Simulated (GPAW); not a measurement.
**BeS: convergence and level of theory in optics**

How far do the settings move the optical read-outs of BeS? The cell comes from an older database entry, whose edges can differ from later determinations, mostly by under a per cent.

Calculated with GPAW 26.7.0; DFT, PBE, plane-wave PAW (GPAW data sets), scalar-relativistic, RPA, optical limit.

The database entry behind the starting cell differs from later determinations by our own check (0.1 to 0.3 % short, probably kX units), so it need not match the best structure at ambient conditions.

### Step 1. The starting structure

It takes space group F-43m (No. 216, cubic). Conventional cell: a = 4.850 Å, b = 4.850 Å, c = 4.850 Å, α = 90.00°, β = 90.00°, γ = 90.00°. S has 4 Be at 2.10 Å nearest. Nearest to Be lie 4 S at 2.10 Å. Farther neighbours and most contacts between anions are not listed.

### Step 2. Ground state

The self-consistent density comes first; it also tells whether there is a gap, which decides the occupations and the need for a Drude term.

This step: DFT, PBE, plane-wave PAW (GPAW data sets), scalar-relativistic, ground state (GPAW 26.7.0).

File gs.py:

```python
from ase import Atoms
from ase.dft.bandgap import bandgap
from gpaw import GPAW, PW, FermiDirac

atoms = Atoms(['S', 'Be'],
              cell=[[0.000000000000, 2.425000000000, 2.425000000000],
                    [2.425000000000, 0.000000000000, 2.425000000000],
                    [2.425000000000, 2.425000000000, 0.000000000000]],
              scaled_positions=[[0.750000000000, 0.750000000000, 0.750000000000],
                                [0.000000000000, 0.000000000000, 0.000000000000]],
              pbc=[True, True, True])
atoms.calc = GPAW(mode=PW(500), xc='PBE', kpts={'size': (8, 8, 8), 'gamma': True},
                  occupations=FermiDirac(0.05), maxiter=150, txt='gs.txt')
print('energy (eV)', atoms.get_potential_energy())
print('Fermi level (eV)', atoms.calc.get_fermi_level())
print('valence electrons', atoms.calc.get_number_of_electrons())
print('gap (eV)', bandgap(atoms.calc, output=None)[0])
print('direct gap (eV)', bandgap(atoms.calc, direct=True, output=None)[0])
atoms.calc.write('gs.gpw')
```

Launch:

```bash
> OMP_NUM_THREADS=1 python gs.py
```

Numbers of over 12 decimals in the logs are rounded to 6 here.

Log:

```text
__  _  _
 | _ |_)|_||  |
 |__||  | ||/\| - 26.7.0

Versions:
  Python: 3.12.14
  ASE:    3.29.0
  Numpy:  2.5.5
  Scipy:  1.18.1
  Libxc:  7.0.0

Input parameters:
  mode=PW(ecut=500.0),
  kpts=MonkhorstPack(size=(8, 8, 8), gamma=True),
  maxiter=150,
  occupations=Occupations(name='fermi-dirac', width=0.05, fixmagmom=False),
  xc=XC(name='PBE')

Diagonalizing LCAO Hamiltonian
Converting LCAO to pw mode

[...]
|          6 |        10.337 |     0.000 |
|          7 |        10.567 |     0.000 |

Gap: 3.103 eV
Transition (v -> c):
  (s=0, k=0, n=3, [0.00, 0.00, 0.00]) -> (s=0, k=24, n=4, [0.50, 0.50, 0.00])
Direct/indirect transitions are different
Direct gap: 5.644 eV
Transition at: (s=0, k=0, n=3, [0.00, 0.00, 0.00])

--- standard output ---
energy (eV) -9.917998
Fermi level (eV) 6.560038
valence electrons 8.0
gap (eV) 3.103316
direct gap (eV) 5.644377
[key lines of the parts left out:]
Converged in 8 steps
Free energy:      -9.917998
dipole moment: (-1.681659, -1.681659, -1.681659)  # |e|*Ang
```

The job ended after 3.6 s (1 thread of Arm Neoverse V2, shared host; peak memory 0.12 GiB).

Read-outs, printed or worked out from the files:

```
energy                 : -9.918 eV
Fermi energy           : 6.560 eV
gap on the k-mesh      : 3.103 eV
direct gap on the mesh : 5.644 eV
electrons              : 8
```

There is a gap, 3.10 eV on this mesh (points off the mesh can give less), so no carriers' term is needed.

### Step 3. Bands for the response

At the fixed density, many empty bands are solved on the mesh of the response, since the spectrum sums over them.

This step: DFT, PBE, plane-wave PAW (GPAW data sets), scalar-relativistic, bands at fixed density (GPAW 26.7.0).

File nscf.py:

```python
from ase.dft.bandgap import bandgap
from gpaw import GPAW, FermiDirac

calc = GPAW('gs.gpw').fixed_density(kpts={'size': (12, 12, 12), 'gamma': True}, nbands=27, convergence={'bands': 21},
                                    occupations=FermiDirac(0.001), txt='nscf.txt')
print('gap (eV)', bandgap(calc, output=None)[0])
print('direct gap (eV)', bandgap(calc, direct=True, output=None)[0])
print('top band over the Fermi level (eV)', min(calc.get_eigenvalues(kpt=k)[20] for k in range(len(calc.get_ibz_k_points()))) - calc.get_fermi_level())
calc.write('full.gpw', mode='all')
```

Launch:

```bash
> OMP_NUM_THREADS=1 python nscf.py
```

Log:

```text
Diagonalizing LCAO Hamiltonian
Converting LCAO to pw mode
convergence criteria:
- Maximum integral of absolute [eigenst]ate change: 4e-08 eV^2 / valence electron
maximum number of iterations: 150

SCF iterations
|iter     |      energy | eigst |  dens |
|iter:   1||             | +3.28 |       |
|iter:   2||             | +1.58 |       |
|iter:   3||             | -0.75 |       |
|iter:   4||             | -2.37 |       |
|iter:   5||             | -4.17 |       |
|iter:   6||             | -5.56 |       |
|iter:   7||             | -7.10 |       |
|iter:   8||             | -7.91c|       |
SCF steps: 8
  __  _  _
 | _ |_)|_||  |
 |__||  | ||/\| - 26.7.0

Versions:
  Python: 3.12.14
  ASE:    3.29.0
  Numpy:  2.5.5
  Scipy:  1.18.1
  Libxc:  7.0.0

Input parameters:
  mode=PW(ecut=500.0),
  convergence={'bands': 21},
  gpts=array([18, 18, 18]),
  kpts=MonkhorstPack(size=(12, 12, 12), gamma=True),
  maxiter=150,
  nbands=27,
  occupations=Occupations(name='fermi-dirac', width=0.001, fixmagmom=False),
  parallel={},
  xc=XC(name='PBE')

--- standard output ---
gap (eV) 3.103316
direct gap (eV) 5.644377
top band over the Fermi level (eV) 27.399291
```

Run time: 19 s. Hardware: 1 thread; peak memory 0.16 GiB.

### Step 4. Dielectric function, RPA

Local fields let the induced charge screen the field inside the cell, which as a rule lowers ε, most along directions where the density is uneven.

This step: DFT, PBE, plane-wave PAW (GPAW data sets), scalar-relativistic, RPA, optical limit (GPAW 26.7.0).

File df.py:

```python
from gpaw.response.df import DielectricFunction

df = DielectricFunction('full.gpw', frequencies={'type': 'nonlinear', 'domega0': 0.03, 'omega2': 8},
                        ecut=60,
                        eta=0.15,
                        nbands=21,
                        txt='df.txt')
for direction in ['x']:
    df.get_dielectric_function(xc='RPA', direction=direction, filename=f'df_{direction}.csv')
```

Launch:

```bash
> OMP_NUM_THREADS=1 python df.py
```

Log:

```text
Using integrator: PointIntegrator
NonLinearFrequencyDescriptor(from 0.000 to 49.462 eV, 464 points)
Nonperiodic BCs:  [False False False]
Using integrator: PointIntegrator
NonLinearFrequencyDescriptor(from 0.000 to 49.462 eV, 464 points)
Nonperiodic BCs:  [False False False]

Calculating chi0 body with:
    Ground state adapter containing:
    Number of spins: 1
    Number of kpoints: 1728
    Number of irreducible kpoints: 72
    Number of completely occupied states: 4
    Number of partially occupied states: 4

    Linear response parametrization:
    q_c: [0.0, 0.0, 0.0]
[...]
Calculating chi0 optical extensions with:
    Ground state adapter containing:
    Number of spins: 1
    Number of kpoints: 1728
    Number of irreducible kpoints: 72
    Number of completely occupied states: 4
    Number of partially occupied states: 4

    Linear response parametrization:
    Number of frequency points: 464
    Planewave cutoff: 60.0
    Number of bands: 21
    Number of planewaves: 27
    Broadening (eta): 0.15
Integrating chi0 head and wings.

Symmetries of q_c:
    Direct symmetries (Uq -> q): 24
    Indirect symmetries (TUq -> q): 24
In total 48 allowed symmetries.

72 groups of equivalent kpoints. 95.833333% reduction.

Integral kind: spectral function wings
```

The job ended after 3.1 s (1 thread; peak memory 0.18 GiB).

This step gave:

- electronic dielectric constant ε∞, mean over x, y and z (by symmetry where fewer were run): 4.915
- main peak of Im epsilon, first axis: 6.931 eV

Values under the direct gap are tails of Lorentzian lines. Table of Im ε, E ∥ x by photon energy; read off at these points:

photon energy (eV), Im ε, E ∥ x and a bar:
```
     0.00        0.0 
     0.50        0.0 
     1.00        0.0 
     1.50        0.0 
     2.00        0.0 
     2.50        0.1 
     3.00        0.1 
     3.50        0.1 
     4.00        0.2 
     4.50        0.3 #
     5.00        0.5 #
     5.50        1.5 ###
     6.00        6.0 ############
     6.50       10.5 ######################
     6.93       14.6 ##############################
     7.00       14.1 #############################
     7.50       11.9 ########################
     8.00        8.5 #################
     8.50        6.3 #############
     9.00        5.1 ##########
     9.50        5.8 ############
    10.00        4.6 #########
    10.50        2.4 #####
    11.00        1.9 ####
    11.50        2.7 #####
    12.00        2.5 #####
    12.50        1.8 ####
    13.00        1.6 ###
    13.50        1.7 ####
    14.00        1.1 ##
    14.50        1.1 ##
    15.00        1.1 ##
    15.50        1.0 ##
    16.00        0.7 #
    16.50        0.7 #
    17.00        0.8 ##
    17.50        0.7 #
    18.00        0.5 #
    18.50        0.5 #
    19.00        0.5 #
    19.50        0.5 #
    20.00        0.6 #
    20.50        0.5 #
    21.00        0.4 #
    21.50        0.4 #
```

The Im ε, E ∥ x has its highest peak at 6.93 eV. 

### Step 5. ALDA kernel

ALDA on top of RPA lets exchange and correlation respond too.

This step: DFT, PBE, plane-wave PAW (GPAW data sets), scalar-relativistic, linear-response TDDFT with the ALDA kernel, optical limit (GPAW 26.7.0).

Changes to df.py since step 4:

```diff
@@ -8,2 +8,2 @@
 for direction in ['x']:
-    df.get_dielectric_function(xc='RPA', direction=direction, filename=f'df_{direction}.csv')
+    df.get_dielectric_function(xc='ALDA', direction=direction, filename=f'df_{direction}.csv')
```

Launch:

```bash
> OMP_NUM_THREADS=1 python df.py
```

Log:

```text
Using integrator: PointIntegrator
NonLinearFrequencyDescriptor(from 0.000 to 49.462 eV, 464 points)
Nonperiodic BCs:  [False False False]
Using integrator: PointIntegrator
NonLinearFrequencyDescriptor(from 0.000 to 49.462 eV, 464 points)
Nonperiodic BCs:  [False False False]

Calculating chi0 body with:
    Ground state adapter containing:
    Number of spins: 1
    Number of kpoints: 1728
    Number of irreducible kpoints: 72
    Number of completely occupied states: 4
    Number of partially occupied states: 4

    Linear response parametrization:
    q_c: [0.0, 0.0, 0.0]
[...]
Calculating chi0 optical extensions with:
    Ground state adapter containing:
    Number of spins: 1
    Number of kpoints: 1728
    Number of irreducible kpoints: 72
    Number of completely occupied states: 4
    Number of partially occupied states: 4

    Linear response parametrization:
    Number of frequency points: 464
    Planewave cutoff: 60.0
    Number of bands: 21
    Number of planewaves: 27
    Broadening (eta): 0.15
Integrating chi0 head and wings.

Symmetries of q_c:
    Direct symmetries (Uq -> q): 24
    Indirect symmetries (TUq -> q): 24
In total 48 allowed symmetries.

72 groups of equivalent kpoints. 95.833333% reduction.

Integral kind: spectral function wings
```

Elapsed: 3.5 s, on 1 thread; peak memory 0.32 GiB.

Read-outs, printed or worked out from the files:

- electronic dielectric constant ε∞, mean over x, y and z (by symmetry where fewer were run): 5.181
- main peak of Im epsilon, first axis: 6.889 eV

The runs together. Im ε against photon energy; read off at these points:

```
photon energy (eV)  base run  ALDA kernel
              0.00         0            0
              0.50   0.00995       0.0110
              1.00    0.0205       0.0228
              1.50    0.0324       0.0360
              2.00    0.0465       0.0518
              2.50    0.0642       0.0718
              3.00    0.0880       0.0988
              3.50     0.122        0.138
              4.00     0.176        0.200
              4.50     0.272        0.312
              5.00     0.489        0.570
              5.50      1.47         1.76
              6.00      6.04         7.41
              6.50      10.5         12.9
              6.87      14.3         16.2
              6.93      14.6         16.2
              7.00      14.1         15.2
              7.50      11.9         12.5
              8.00      8.51         8.55
              8.50      6.28         6.18
              9.00      5.08         5.21
              9.50      5.76         5.84
             10.00      4.58         4.23
             10.50      2.38         2.24
             11.00      1.89         1.89
             11.50      2.68         2.70
             12.00      2.51         2.42
             12.50      1.82         1.73
             13.00      1.56         1.56
             13.50      1.72         1.60
             14.00      1.10         1.06
             14.50      1.10         1.06
             15.00      1.09         1.05
             15.50      1.05        0.946
             16.00     0.686        0.639
             16.50     0.707        0.686
             17.00     0.780        0.729
             17.50     0.667        0.615
             18.00     0.494        0.469
             18.50     0.522        0.489
             19.00     0.481        0.451
             19.50     0.477        0.461
             20.00     0.566        0.510
             20.50     0.455        0.399
             21.00     0.382        0.355
             21.50     0.442        0.376
```

ε∞ goes from 4.92 to 5.18 and the main peak goes from 6.93 to 6.89 eV, at about the same cost with the bands' step included (this step alone took 3.5 s, against 3.1 s).

### Step 6. Summary of results

```yaml
electronic_dielectric_constant_eps_infinity_mean_over_x_y_and_z_by_symmetry_where_fewer_were_run_rpa: 4.92
main_peak_of_im_epsilon_first_axis: 6.93 eV
```

ε∞ moves in “ALDA kernel” (+5 %). On the mesh the gap is 3.10 eV and the least direct gap 5.64 eV, so on this mesh the band edges lie at different points. In the base spectrum excitons and phonon-assisted transitions are missing; PBE gaps are as a rule too small, which pulls the onset down and ε∞ up. The sum runs over mesh points, so small or evenly spaced maxima can still be ripples of the mesh. Besides steps told in other documents, this task had 1 run with a known fault of program or setting; those not told in a step above aren't shown.

[Machine, clock and banner lines and Python warnings are left out of the logs.]

[Logs are printed without paths, hosts, clocks, repeated set-up lines and the standing remarks that a program may print on its own settings, such as how far it seeks lower states.]

[Hosts, paths, dates, database ids (printed as entryN), source tags and the programs' standing remarks are cut or masked in the printed files.]
